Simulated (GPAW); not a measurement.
Consider SnP (I4mm).

```cif
data_structure
_symmetry_space_group_name_H-M 'P 1'
_symmetry_Int_Tables_number 1
_cell_length_a 4.0284
_cell_length_b 4.0284
_cell_length_c 4.0284
_cell_angle_alpha 123.216
_cell_angle_beta 123.216
_cell_angle_gamma 84.515
_cell_volume 43.76
loop_
_atom_site_label
_atom_site_type_symbol
_atom_site_fract_x
_atom_site_fract_y
_atom_site_fract_z
_atom_site_occupancy
Sn1 Sn 0.00000 0.00000 0.00000 1
P2 P 0.42800 0.42800 0.00000 1
```

Absorber: atom 2, with 1 Sn at 2.55 Å and 4 Sn at 2.74 Å (distorted square pyramidal, site symmetry 4mm). Method: GPAW, LDA, excited-electron core hole (neutral cell), 8-atom cell with 5.4 Å between holes, 5×5×5 k points, dipole transitions, Gaussian full width 0.9 eV up to 4 eV, rising linearly to 3.5 eV at 25 eV.

**Question.** What does the P K edge look like?

Main maxima up to 24 eV above the zero (height): 0.3 eV (0.94), 2.4 eV (2.01), 3.9 eV (2.48) and 12.6 eV (0.86). A K edge sees empty p states on the absorber. The total-energy difference is 2146.40 eV. One term is added: -15.84 eV, since the hole is spin-paired here and a spin-polarised one costs that much less in the free atom (computed apart). The photon energy is then 2130.56 eV. The functional leaves an error in such absolute values: in the free atom LDA prices this hole 8.5 eV below PBE (computed apart), and PBE is itself good to a few eV.

The P K spectrum (energy from the lowest empty level; intensity scaled to a mean of 1 over the first 20 eV; polarised curves are means over the symmetry-equivalent atoms):

```csv
E (eV),isotropic,ε ⊥ c,ε ∥ c
-2.0,0.00,0.00,0.00
-1.5,0.00,0.00,0.00
-1.0,0.01,0.01,0.01
-0.5,0.20,0.25,0.10
0.0,0.77,0.96,0.40
0.5,0.87,1.00,0.62
1.0,0.64,0.60,0.71
1.5,0.93,0.71,1.36
2.0,1.66,1.11,2.75
2.5,2.01,1.61,2.82
3.0,1.92,1.88,2.00
3.5,2.25,2.45,1.86
4.0,2.46,2.81,1.75
4.5,1.96,2.17,1.54
5.0,1.57,1.62,1.48
5.5,1.37,1.44,1.24
6.0,1.18,1.32,0.91
6.5,1.08,1.17,0.91
7.0,0.98,1.07,0.79
7.5,0.77,0.89,0.54
8.0,0.56,0.63,0.41
8.5,0.45,0.47,0.39
9.0,0.43,0.42,0.45
9.5,0.46,0.41,0.56
10.0,0.50,0.40,0.72
10.5,0.58,0.41,0.93
11.0,0.68,0.46,1.13
11.5,0.77,0.56,1.19
12.0,0.83,0.69,1.11
12.5,0.86,0.80,0.97
13.0,0.85,0.84,0.86
13.5,0.83,0.83,0.81
14.0,0.81,0.81,0.82
14.5,0.82,0.81,0.84
15.0,0.84,0.83,0.86
15.5,0.86,0.85,0.86
16.0,0.85,0.86,0.84
16.5,0.83,0.83,0.81
17.0,0.80,0.80,0.79
17.5,0.78,0.78,0.78
18.0,0.77,0.76,0.78
18.5,0.77,0.76,0.78
19.0,0.78,0.78,0.78
19.5,0.79,0.80,0.76
20.0,0.80,0.83,0.74
20.5,0.81,0.86,0.72
21.0,0.84,0.90,0.71
21.5,0.87,0.94,0.72
22.0,0.90,0.98,0.73
22.5,0.94,1.03,0.76
23.0,0.99,1.08,0.79
23.5,1.03,1.12,0.84
24.0,1.07,1.15,0.89
24.5,1.09,1.17,0.94
25.0,1.10,1.15,0.98
25.5,1.08,1.12,1.00
26.0,1.04,1.06,1.01
26.5,1.00,1.00,0.99
27.0,0.94,0.94,0.96
27.5,0.90,0.88,0.93
28.0,0.86,0.83,0.91
28.5,0.84,0.80,0.91
29.0,0.84,0.80,0.93
29.5,0.86,0.81,0.97
30.0,0.90,0.84,1.00
30.5,0.93,0.89,1.03
```

The primitive cell holds an odd number of electrons, so a spin-paired run has to come out metallic; that is right for a metal, but some such compounds are magnetic or distorted insulators. The holes are only 5.4 Å apart, so the shape is probably not converged with cell size; no larger cell was run here. The mesh is coarse (0.25 Å⁻¹ between points), so small maxima may be mesh ripples. The structure is a published determination, not relaxed.

Run times and hardware (GPAW, LDA, SnP, cutoff 430 eV), all on 2 MPI ranks of Arm Neoverse V1, shared host:

| run | atoms | k-mesh | spectrum's k-mesh | empty bands | core hole | wall time |
| --- | --- | --- | --- | --- | --- | --- |
| SCF | 2 | 9×9×9 | – | – | – | 10 s |
| core-level spectrum | 8 | 4×4×4 | 5×5×5 | 107 | XCH | 3.6 min |

[Banner, clock and machine lines of the logs are left out without a mark of their own.]

[Logs are printed without paths, hosts, clocks, repeated set-up lines and the standing remarks that a program may print on its own settings, such as how far it seeks lower states.]

[Hosts, paths, dates, database ids (printed as entryN), source tags and the programs' standing remarks are cut or masked in the printed files.]

[Lists of maxima count a maximum above −3 eV only where it reaches 4 % of the highest in the window and stands out from its surroundings by 2 % of it (1.5 % where it reaches 55 %); shoulders and weaker maxima are passed over, and of the rest the first, up to two pre-edge ones and the few strongest are named.]
